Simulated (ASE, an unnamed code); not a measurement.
# How settings change the result for ScS/YS superlattice along [001] (96 atoms), part 2 of 2

Aim: see how far forces, energy and pressure of ScS/YS superlattice along [001] (96 atoms) move when the settings change, and what each change costs. A setting counts as converged where the r.m.s. difference of forces stays under 1 % of the r.m.s. force.

unnamed code; Kohn-Sham DFT, PBE, PAW (set soft_2), plane waves.

The cell: 8 Sc, 48 S and 40 Y. The host structure and its lattice constant were typed by rule, without a check against the phase diagram.

So far. Step 3 (Dispersion D4): Forces differ from the reference by 3.0 meV/Å r.m.s., 0.87 % of their size; the pressure by -3.4 GPa. Step 4 (Cutoff 250 eV): Forces differ from the reference by 6.6 meV/Å r.m.s., 1.9 % of their size, over a tolerance of 1 %; the energy by +92 meV/atom. The setting is coarser than the default on purpose.

The database entry behind the starting cell differs from later determinations by our own check (about 0.5 % short, Sc-poor sample), so it need not match the best structure at ambient conditions.

## 5. Cutoff 300 eV

The basis is cut, and this run measures the price in accuracy. It goes from 420 to 300 eV.

File input.yaml:

```yaml
crystal:
  lattice:
    - [7.30583, 0.0, 0.0]
    - [0.0, 7.30583, 0.0]
    - [0.0, 0.0, 33.79596]
  atoms:
    [... the 96 atom lines of step 2 ...]
kpoints:
  mp_grid: { grid: [2, 2, 1] }
hamiltonian:
  xc: pbe
scf:
  occupations: { method: gaussian, width: 0.025 }
output:
  forces: true
  stress: true
  populations: true
  dos:
    method: { smearing: { sigma: 0.08 } }
    de: 0.1
    projected:
      site_lists:
        S: [S]
        Sc: [Sc]
        "Y": ["Y"]
        ScS: [0, 1, 2, 3, 4, 5, 6, 7, 8, 9, 10, 11, 16, 17, 18, 19]
        YS: [12, 13, 14, 15, 20, 21, 22, 23, 24, 25, 26, 27, 28, 29, 30, 31, 32, 33, 34, 35, 36, 37, 38, 39, 40, 41, 42, 43, 44, 45, 46, 47, 48, 49, 50, 51, 52, 53, 54, 55, 56, 57, 58, 59, 60, 61, 62, 63, 64, 65, 66, 67, 68, 69, 70, 71, 72, 73, 74, 75, 76, 77, 78, 79, 80, 81, 82, 83, 84, 85, 86, 87, 88, 89, 90, 91, 92, 93, 94, 95]
  eigenvalues: true
basis:
  ecutwfc: "300 eV"
```

Run with:

```console
> dft run input.yaml --threads 4 --pin off --max-ram 8192MiB --backend cpu --events-out ev --progress --plain --runs-dir out
```

Numbers of over 12 decimals in the logs are rounded to 6 here.

The log of the run:

```text
[...]
Crystal: 96 atoms, lattice volume = 1803.865 Å³
Basis set: ecut = 300 eV, 21307 PW (Γ), exchange–correlation on 90×90×384 points (8 copies of the dense FFT grid, shifted against one another)
Bands: 504, of which v1, the nominal top of the filled ones, is band 408 counted from 1 (407 counted from 0)
Symmetry: 1 space group operations
[...]
k-points: 4
[...]
SCF iter   1: F=—  HF=-214507.318662 eV  |F-HF|=—  |Δ(HF+E_count)|=         —  Δρ=2.38e-3  dr2=8.10e-1  ethr=1.77e-3  ⟨swp⟩=6.5  Hψ=7843  notcnv=0  defer=91
[...]
SCF iter   9: F=-214507.182735 eV  HF=-214507.182735 eV  |F-HF|=1.26e-8  |Δ(HF+E_count)|=   2.19e-8  Δρ=6.67e-7  dr2=1.85e-8  ethr=1.23e-11  ⟨swp⟩=12.5  Hψ=8844  notcnv=0
SCF 1 converged in 9 iterations: F = -214507.182735 eV  dr2 = 1.85e-8
[...]
SCF converged after 9 iterations
Free energy (F): -214507.182735 eV
[...]
Internal energy: -214507.149429 eV  (E = F + TS)
E sigma→0 (E₀):  -214507.166082 eV
Entropy (-TS):   -0.033306 eV (-0.347 meV/atom)
Fermi energy:    13.303209 eV
[...]
--- Forces (eV/Å), atoms counted from 1 ---
  atom   1  Sc     0.08816548    -0.03351430    -0.40059654
  atom   2  S      0.10851227     0.39133328    -0.48515968
  atom   3  Sc    -0.29251088    -0.07424442    -0.18480966
  atom   4  S      0.02086988    -0.05207872    -0.76712090
  atom   5  Sc    -0.27509721    -0.02643433    -0.24713020
  atom   6  S      0.16849855    -0.28710456    -0.72617878
  atom   7  Sc    -0.02336676    -0.03998985    -0.20935850
  atom   8  S      0.35160429     0.11298015    -0.27999641
  atom   9  Sc     0.03054872    -0.18251854     0.15424126
  atom  10  S     -0.10738070     0.07837969    -1.06634942
  atom  11  Sc    -0.02648586     0.03551020    -0.55301269
  atom  12  S      0.08546890     0.08133197    -0.56111754
  atom  13  Y     -0.24228331     0.62137982     0.90206950
  atom  14  S      0.31297172    -0.26385014     0.63646549
[...]
atom  95  Y     -0.28924975     0.49793890    -0.01537630
  atom  96  S      0.09545103    -0.29829619     0.36567689
  max |Σ_I F_I| component: 6.95e-5 eV/Å
--- Stress (GPa, compression-positive) ---
       21.500012      -0.045216      -0.011855
       -0.045216      21.561672      -0.007860
       -0.011855      -0.007860      -1.873733
  P = ⅓ Tr σ = 13.7293 GPa (137.293 kbar)
--- Band table (eV) ---
[...]
--- Löwdin populations: 96 sites ---
  site symbol       q [e]
     0     Sc     10.4504
     1      S      6.3922
     2     Sc     10.4472
[...]
95      S      6.1627
  spilling = 0.005309 (of n_electrons = 816.000000)
```

Wall time 2.3 min (4 threads of Arm Neoverse V2, shared host); peak memory 5.7 GiB.

Forces differ from the reference by 0.85 meV/Å r.m.s., 0.25 % of their size, well within a tolerance of 1 %; the energy by +10 meV/atom and the pressure by +0.034 GPa. The setting is coarser than the default on purpose.

## 6. Γ point alone

Γ alone is the cheapest sampling; it is sound only if the cell is large enough.

Changes to input.yaml since step 5:

```diff
@@ -8,3 +8,3 @@
 kpoints:
-  mp_grid: { grid: [2, 2, 1] }
+  mp_grid: { grid: [1, 1, 1] }
 hamiltonian:
@@ -18,3 +18,3 @@
   dos:
-    method: { smearing: { sigma: 0.08 } }
+    method: { smearing: { sigma: 0.15 } }
     de: 0.1
@@ -28,3 +28 @@
   eigenvalues: true
-basis:
-  ecutwfc: "300 eV"
```

The log of the run:

```text
[...]
Crystal: 96 atoms, lattice volume = 1803.865 Å³
Basis set: ecut = 420 eV, 35361 PW (Γ), exchange–correlation on 100×100×480 points (8 copies of the dense FFT grid, shifted against one another)
Bands: 504, of which v1, the nominal top of the filled ones, is band 408 counted from 1 (407 counted from 0)
Symmetry: 1 space group operations
[...]
k-points: 1
[...]
SCF iter   1: F=—  HF=-214520.213751 eV  |F-HF|=—  |Δ(HF+E_count)|=         —  Δρ=8.87e-3  dr2=2.92e0  ethr=1.77e-3  ⟨swp⟩=6.0  Hψ=2081  notcnv=0  defer=52
[...]
SCF iter  12: F=-214519.580791 eV  HF=-214519.580791 eV  |F-HF|=6.32e-8  |Δ(HF+E_count)|=   3.30e-8  Δρ=7.48e-7  dr2=6.91e-8  ethr=1.23e-11  ⟨swp⟩=18.0  Hψ=2754  notcnv=0
SCF 1 converged in 12 iterations: F = -214519.580791 eV  dr2 = 6.91e-8
[...]
SCF converged after 12 iterations
Free energy (F): -214519.580791 eV
[...]
Internal energy: -214519.552613 eV  (E = F + TS)
E sigma→0 (E₀):  -214519.566702 eV
Entropy (-TS):   -0.028177 eV (-0.294 meV/atom)
Fermi energy:    13.316689 eV
[...]
--- Forces (eV/Å), atoms counted from 1 ---
  atom   1  Sc     0.05372995    -0.02046881    -0.39315154
  atom   2  S      0.15443232     0.42223563    -0.43495176
  atom   3  Sc    -0.35020967    -0.05213950    -0.24007616
  atom   4  S      0.03718317    -0.04648700    -0.82807609
  atom   5  Sc    -0.30077136    -0.04344409    -0.27963210
  atom   6  S      0.17045290    -0.29537382    -0.81163310
  atom   7  Sc    -0.06666587    -0.06414116    -0.38775428
  atom   8  S      0.43357600     0.13155450    -0.18363999
  atom   9  Sc     0.01625487    -0.30620176     0.12067323
  atom  10  S     -0.11155547     0.12014906    -1.03314954
  atom  11  Sc     0.02333712    -0.09095166    -0.79374871
  atom  12  S      0.06298435     0.08634005    -0.49035550
  atom  13  Y     -0.23779073     0.71813005     0.72931535
  atom  14  S      0.32348701    -0.37013656     0.76535588
[...]
atom  95  Y     -0.37267266     0.59005178     0.13946005
  atom  96  S      0.11625237    -0.32003608     0.25719325
  max |Σ_I F_I| component: 3.84e-5 eV/Å
--- Stress (GPa, compression-positive) ---
       19.757230      -0.065272      -0.027680
       -0.065272      19.781631       0.012016
       -0.027680       0.012016       1.954760
  P = ⅓ Tr σ = 13.8312 GPa (138.312 kbar)
--- Band table (eV) ---
[...]
--- Löwdin populations: 96 sites ---
  site symbol       q [e]
     0     Sc     10.3952
     1      S      6.4529
     2     Sc     10.3936
[...]
95      S      6.2790
  spilling = 0.004840 (of n_electrons = 816.000000)
```

Elapsed: 39 s, on 4 threads; peak memory 2.7 GiB.

Forces differ from the reference by 101 meV/Å r.m.s., 29 % of their size, far over a tolerance of 1 %; the energy by -119 meV/atom and the pressure by +0.14 GPa. The setting is coarser than the default on purpose.

## 7. The ladder side by side

Each row is set against the plane-wave reference (Kohn-Sham DFT, PBE, PAW (set soft_2), plane waves; r.m.s. force component 0.347 eV/Å). Energies are set beside the reference only for runs with its functional, potentials and electron count. The program adds a Pulay correction for the finite basis to its stress, so pressure follows the cutoff otherwise than in a code without one. Times are for 4 threads of Arm Neoverse V2, shared host. The reference's time includes grids, which some other runs skip.

```tsv
run	Δ force, r.m.s. (meV/Å)	share of r.m.s. force (%)	Δ energy (meV/atom)	Δ pressure (GPa)	cycles	time	host memory (GiB)
reference	-	-	-	-	8	3.6 min	6.1
dispersion D4	3.02	0.869	-	-3.40	8	3.5 min	6.1
cutoff 250 eV	6.64	1.91	92.0	0.0175	10	1.8 min	5.0
cutoff 300 eV	0.852	0.245	10.2	0.0337	9	2.3 min	5.7
Γ point alone	101	29.1	-119	0.136	12	39 s	2.7
```

## 8. What the reference run shows

With the settings judged, the reference run is read for its physics.

Length of the force by element:

```tsv
element	coordination	atoms	mean length of the force (eV/Å)	spread	least	most
S	all	48	0.557	0.289	0.158	1.24
Sc	all	8	0.328	0.119	0.151	0.554
Y	all	40	0.519	0.323	0.0747	1.19
```

Löwdin charges by element (they lack the spilled electrons, 0.045 e an atom on average):

```tsv
element	coordination	atoms	mean charge (e)	spread	least	most
S	all	48	-0.180	0.0802	-0.393	-0.101
Sc	all	8	0.530	0.0204	0.508	0.554
Y	all	40	0.219	0.0211	0.154	0.240
```

Charge against the make-up of the first shell:

```tsv
Y neighbours of S	atoms	mean charge (e)
1	8	-0.351
5	8	-0.167
6	32	-0.141
```

By region:

```tsv
region	atoms	mean length of the force (eV/Å)
ScS	16	0.568
YS	80	0.513
```

States in the cell by windows of 1 eV, zero at the Fermi level; the larger projections on atomic orbitals stand beside the total:

```tsv
from (eV)	to (eV)	total	YS	S p	Y d	ScS	Sc d	S s
-18	-16	0.0	0.0	0.0	0.0	0.0	0.0	0.0
-16	-15	3.5	2.3	0.0	0.1	1.2	0.0	2.1
-15	-14	82.2	67.8	0.2	11.2	14.3	1.3	59.2
-14	-13	10.4	10.2	0.0	0.4	0.1	0.0	8.8
-13	-8	0.0	0.0	0.0	0.0	0.0	0.0	0.0
-8	-7	7.5	6.2	4.5	1.7	1.3	0.2	0.0
-7	-6	64.9	52.8	44.0	10.6	12.0	1.5	0.6
-6	-5	109.8	93.2	79.7	21.8	16.0	3.1	1.0
-5	-4	93.1	76.2	71.2	16.1	16.4	3.2	0.2
-4	-3	12.7	11.3	11.7	0.5	1.3	0.1	0.0
-3	-2	4.2	3.5	0.1	3.4	0.5	0.4	0.0
-2	-1	9.7	7.6	0.5	7.2	1.6	1.5	0.0
-1	0	36.7	28.0	4.1	23.6	6.3	5.6	0.4
0	1	47.1	31.3	2.7	27.0	12.4	11.5	0.8
1	2	84.1	52.1	7.1	43.3	24.9	22.1	1.4
```

Between -26 and -18 eV lie 240 more states.

The stored curve holds about 675 of the 816 electrons; the rest, give or take the few that broadening carries across the Fermi level, lie in deeper levels below its range.

The levels nearest the highest filled one (over half full), pooled over k-points and spins:

```tsv
level less the highest filled one (eV)	occupation
-0.0272	1.88
-0.0266	1.87
-0.0236	1.82
-0.02	1.75
-0.0175	1.69
0	1.01
0.0015	0.943
0.0049	0.792
0.0067	0.717
0.0074	0.688
0.0108	0.55
0.0189	0.291
```

Planar average of the electrostatic potential energy along the normal, with the Fermi level as zero, after a running mean with a triangular window 4 Å wide at its base:

```tsv
height (Å)	potential energy (eV)
0.0	-8.09
1.0	-7.52
2.0	-7.83
2.8	-8.35
3.8	-8.33
4.8	-9.55
5.8	-8.74
6.8	-7.70
7.7	-9.33
8.6	-8.74
9.6	-7.56
10.6	-9.20
11.5	-8.54
12.5	-7.64
13.5	-9.37
14.4	-8.70
15.3	-7.65
16.3	-9.32
17.3	-8.53
18.3	-7.77
19.3	-9.43
20.1	-8.56
21.1	-7.65
22.1	-9.38
23.1	-8.39
24.1	-7.76
25.1	-9.46
25.9	-8.50
26.9	-7.73
27.9	-9.40
28.9	-8.24
29.9	-7.81
30.8	-9.49
31.7	-8.11
32.7	-6.78
33.7	-8.00
```

Valence density in the ca plane at fractional y = 0.000, with atoms of Sc and S and Y within 0.2 Å of it. It is the smooth field of the valence electrons, not physical close to the nuclei.

Values in e/Å³, 11 rows by 16 columns, each cell a mean:
```
0.2 0.8 0.8 0.3 2.5 1.2 0.4 0.9 0.6 0.7 2.7 0.5 0.7 0.9 0.3 2.2
0.1 0.4 0.3 0.1 0.4 0.2 0.2 0.5 0.2 0.1 0.4 0.1 0.3 0.4 0.1 0.2
0.1 0.1 0.1 0.1 0.1 0.1 0.1 0.1 0.1 0.1 0.1 0.1 0.1 0.1 0.1 0.1
0.1 0.3 0.3 0.1 0.3 0.2 0.1 0.3 0.2 0.1 0.3 0.1 0.2 0.3 0.1 0.1
0.2 0.8 0.8 0.3 2.0 1.1 0.3 0.9 0.5 0.6 2.2 0.4 0.6 0.9 0.2 1.6
0.3 0.8 0.8 0.4 3.0 1.9 0.5 0.7 0.6 1.1 3.4 0.8 0.8 0.7 0.3 3.2
0.2 0.6 0.6 0.2 1.3 0.7 0.3 0.9 0.4 0.4 1.6 0.3 0.5 0.8 0.2 0.8
0.1 0.2 0.2 0.1 0.2 0.1 0.1 0.2 0.1 0.1 0.2 0.1 0.1 0.2 0.1 0.1
0.1 0.1 0.1 0.1 0.1 0.1 0.1 0.2 0.1 0.1 0.1 0.1 0.1 0.2 0.1 0.1
0.1 0.5 0.5 0.2 0.9 0.4 0.2 0.6 0.3 0.3 1.1 0.2 0.4 0.6 0.2 0.4
0.3 0.8 0.8 0.4 3.0 1.6 0.4 0.8 0.6 1.0 3.3 0.7 0.7 0.8 0.3 2.8
```
Columns run along c (16.0 Å, from fractional 0.53 to 1.00 of the cell), rows up along a (7.3 Å). Atoms in or near the plane, at fractional coordinates: Sc at (0.00, 0.00), Sc at (0.00, 0.50), S at (0.58, 0.50), S at (0.58, 0.00), Y at (0.66, 0.00), Y at (0.66, 0.50), S at (0.75, 0.50), S at (0.75, 0.99), Y at (0.83, 0.00), Y at (0.83, 0.50), S at (0.91, 0.50), S at (0.91, 0.00).

Electrostatic potential energy in the ca plane at fractional y = 0.000, with atoms of Sc and S and Y within 0.2 Å of it. With pseudopotentials it is smooth inside the atoms' cores, unlike the true potential.

Values in eV, 11 rows by 16 columns, each cell a mean:
```
-23   6 -20  -1 -13 -35   5  -5 -16   9 -27 -25   9 -17  -7   4
  6  13   9  12   8   1  12  12  10  13   3   4  13   8  11  12
 14  15  14  15  14  13  14  14  14  15  13  13  15  13  14  15
  9  14  11  13  10   6  13  13  12  14   8   8  14  11  13  13
-16   9 -15   1 -10 -29   7  -3 -11  10 -20 -19  10 -12  -2   7
-31   4 -21  -8 -20 -41   3 -12 -19   7 -33 -32   7 -19 -11   3
 -5  11  -5   7  -1 -15  10   3  -3  11 -11 -10  12  -4   4  10
 12  15  13  14  12  11  14  13  13  14  11  11  14  13  14  14
 13  15  14  14  13  12  14  14  13  15  12  13  15  13  14  14
  1  12   1  10   3  -8  11   7   1  12  -3  -2  13   4   9  10
-29   4 -22  -5 -17 -40   3 -10 -19   7 -32 -29   8 -19 -10   2
```
Columns run along c (16.0 Å, from fractional 0.00 to 0.47 of the cell; values clipped at the 3rd and 97th percentile), rows up along a (7.3 Å). Atoms in or near the plane, at fractional coordinates: S at (0.08, 0.50), S at (0.08, 0.00), Y at (0.15, 0.00), Y at (0.15, 0.50), S at (0.24, 0.50), S at (0.24, 0.00), Y at (0.32, 0.00), Y at (0.32, 0.50), S at (0.41, 0.50), S at (0.41, 0.99).

Mean Löwdin charges: S -0.18, Sc +0.53, Y +0.22 e (they miss 0.53 % of the electrons, so they add up to more than the cell's charge). The charge on S changes by +0.042 e for each Y neighbour that takes the place of another kind, on average. Within 0.4 eV of the Fermi level the largest share is Y d (65 % of the projected weight).

## 9. Distances and neighbours

These statistics describe the geometry on which the runs were made.

Density 5.02 g/cm³, 18.79 Å³ an atom.

g(r), total and by pair (bins of 0.2 Å):

```tsv
r (Å)	total	S-S	S-Y	S-Sc	Y-Y	Y-Sc	Sc-Sc
2.40	0.03	0.00	0.06	0.00	0.00	0.00	0.00
2.60	4.83	0.00	9.13	12.36	0.00	0.00	0.00
2.80	1.37	0.00	3.11	0.91	0.00	0.00	0.00
3.00	0.15	0.00	0.35	0.00	0.00	0.00	0.00
3.20	0.00	0.00	0.00	0.00	0.00	0.00	0.00
3.40	0.00	0.00	0.00	0.00	0.00	0.00	0.00
3.60	2.88	5.85	0.00	0.00	5.00	2.54	54.00
3.80	3.23	6.36	0.00	0.00	8.36	2.58	0.00
4.00	0.23	0.45	0.00	0.00	0.70	0.00	0.00
4.20	0.00	0.00	0.00	0.00	0.00	0.00	0.00
4.40	0.41	0.00	0.24	3.75	0.00	0.00	0.00
4.60	2.33	0.00	5.16	2.12	0.00	0.00	0.00
4.80	0.07	0.00	0.17	0.00	0.00	0.00	0.00
5.00	0.01	0.02	0.00	0.00	0.03	0.00	0.00
5.20	1.16	2.31	0.00	0.00	2.66	0.34	13.45
5.40	0.08	0.15	0.00	0.00	0.00	0.60	0.00
5.60	0.08	0.14	0.05	0.00	0.14	0.00	0.00
5.80	3.10	0.57	5.25	7.41	0.73	0.27	0.00
6.00	1.11	0.00	2.23	2.23	0.00	0.00	0.00
6.20	0.95	0.32	1.87	0.62	0.00	0.23	2.85
6.40	3.14	5.54	0.70	0.19	6.01	4.35	15.10
6.60	0.31	0.65	0.00	0.00	0.23	1.51	0.00
6.80	0.97	1.94	0.00	0.00	2.49	0.78	0.00
7.00	0.00	0.00	0.00	0.00	0.00	0.00	0.00
7.20	0.04	0.09	0.00	0.00	0.00	0.30	0.00
7.40	0.67	1.32	0.00	0.00	1.34	0.94	6.70
7.60	0.39	0.76	0.06	0.03	0.64	0.82	0.00
7.80	2.12	0.99	3.05	4.15	1.29	0.49	0.00
```

Bonds by pair of elements; cutoffs follow the first minimum of g(r), held within bounds set by covalent radii, and pairs that aren't listed don't count as bonded (cutoffs were set anew for this text, so counts can differ from the run's own analysis):

```tsv
pair A-B	cutoff (Å)	bonds	mean length (Å)	spread (Å)	shortest (Å)	B about A	A about B
S-Y	3.45	240	2.67	0.134	2.48	5	6
S-Sc	3.22	48	2.61	0.084	2.52	1	6
```

How many atoms have how many bonded neighbours:

```tsv
element	mean	6
S	6	48
Sc	6	8
Y	6	40
```

Bond angles (no mean is given where the spread exceeds 20°):

```tsv
angle	count	mean (°)	spread (°)
S-Y-S	600	-	-
Y-S-Y	560	-	-
S-Sc-S	120	-	-
Sc-S-Sc	80	-	-
Sc-S-Y	80	-	-
```

For some of the pairs, g(r) has its first main peak near 3.86 Å (S-S), 2.58 Å (S-Y), 2.58 Å (S-Sc), 3.85 Å (Y-Y) and 3.65 Å (Sc-Sc). Counting bonds as in the table, all S atoms have 6, all Sc atoms have 6 and all Y atoms have 6 bonded neighbours.

The surroundings of S78, which bears the longest force, nearest first, numbered as they follow in the input and with coordinates relative to it.

```tsv
atom	x	y	z	distance (Å)	bonds	Löwdin charge (e)	Fx	Fy	Fz (eV/Å)
S78	0.00	0.00	0.00	0.00	6	-0.11	0.98	-0.77	0.01
Y77	-1.74	1.77	-0.02	2.48	6	0.21	-0.88	0.42	-0.08
Y85	-1.73	-1.88	0.01	2.55	6	0.21	-0.83	0.25	-0.10
Y79	1.85	1.80	0.00	2.58	6	0.21	-0.04	0.04	-0.15
Y87	1.86	-1.86	-0.04	2.63	6	0.22	-0.20	-0.02	0.04
Y93	0.02	-0.07	2.85	2.85	6	0.23	0.14	0.18	-0.11
Y81	0.04	-0.05	-2.87	2.87	6	0.23	-0.38	0.18	0.17
S86	0.02	3.61	-0.02	3.61	6	-0.10	0.54	0.00	0.13
S80	-3.63	-0.02	-0.01	3.63	6	-0.17	0.42	-0.33	0.04
S80	3.67	-0.02	-0.01	3.67	6	-0.17	0.42	-0.33	0.04
```

The column of bonds counts only the pairs S-Y within 3.45 Å, S-Sc within 3.22 Å; other neighbours, such as metal atoms beside each other in a compound, aren't counted, and periodic images can show an atom twice.

## 10. Summary of results

- free energy per atom: -2234.4601 eV/atom
- density: 5.021 g/cm³
- pressure: 13.7 GPa
- r.m.s. force component: 0.3475 eV/Å
- wall time of the 5 DFT runs: 12 min

**Reading.** No finished run tests a higher cutoff or a denser k-mesh on its own, so convergence there is open, and in a cell without a clear gap sampling can be the largest error. Of the numerical variants, cutoff 300 eV (0.25 %) stays within 1 % of the reference; cutoff 250 eV (1.9 %) and Γ point alone (29 %) lie over 1 %. The change to dispersion D4 moves the forces by 3.0 meV/Å r.m.s. (0.87 %).

17 levels are partly filled, by over 2 % (on the run's k-points): at this level the cell shows no clear gap. Levels of broken or missing bonds inside a gap of the host would look the same. Counting bonds as in the table, all S atoms have 6, all Sc atoms have 6 and all Y atoms have 6 bonded neighbours.

What to keep in mind: The geometry was built by rule, was displaced at random and isn't relaxed at this level: its force components are 0.35 eV/Å r.m.s. The stress is far from hydrostatic: its diagonal is 21.5, 21.5, -1.9 GPa, compression counted positive. The pressure of 14 GPa means that a free cell would grow at this level.

[Logs are printed without paths, hosts, clocks, repeated set-up lines and the standing remarks that a program may print on its own settings, such as how far it seeks lower states.]

[Hosts, paths, dates, database ids (printed as entryN), source tags and the programs' standing remarks are cut or masked in the printed files.]
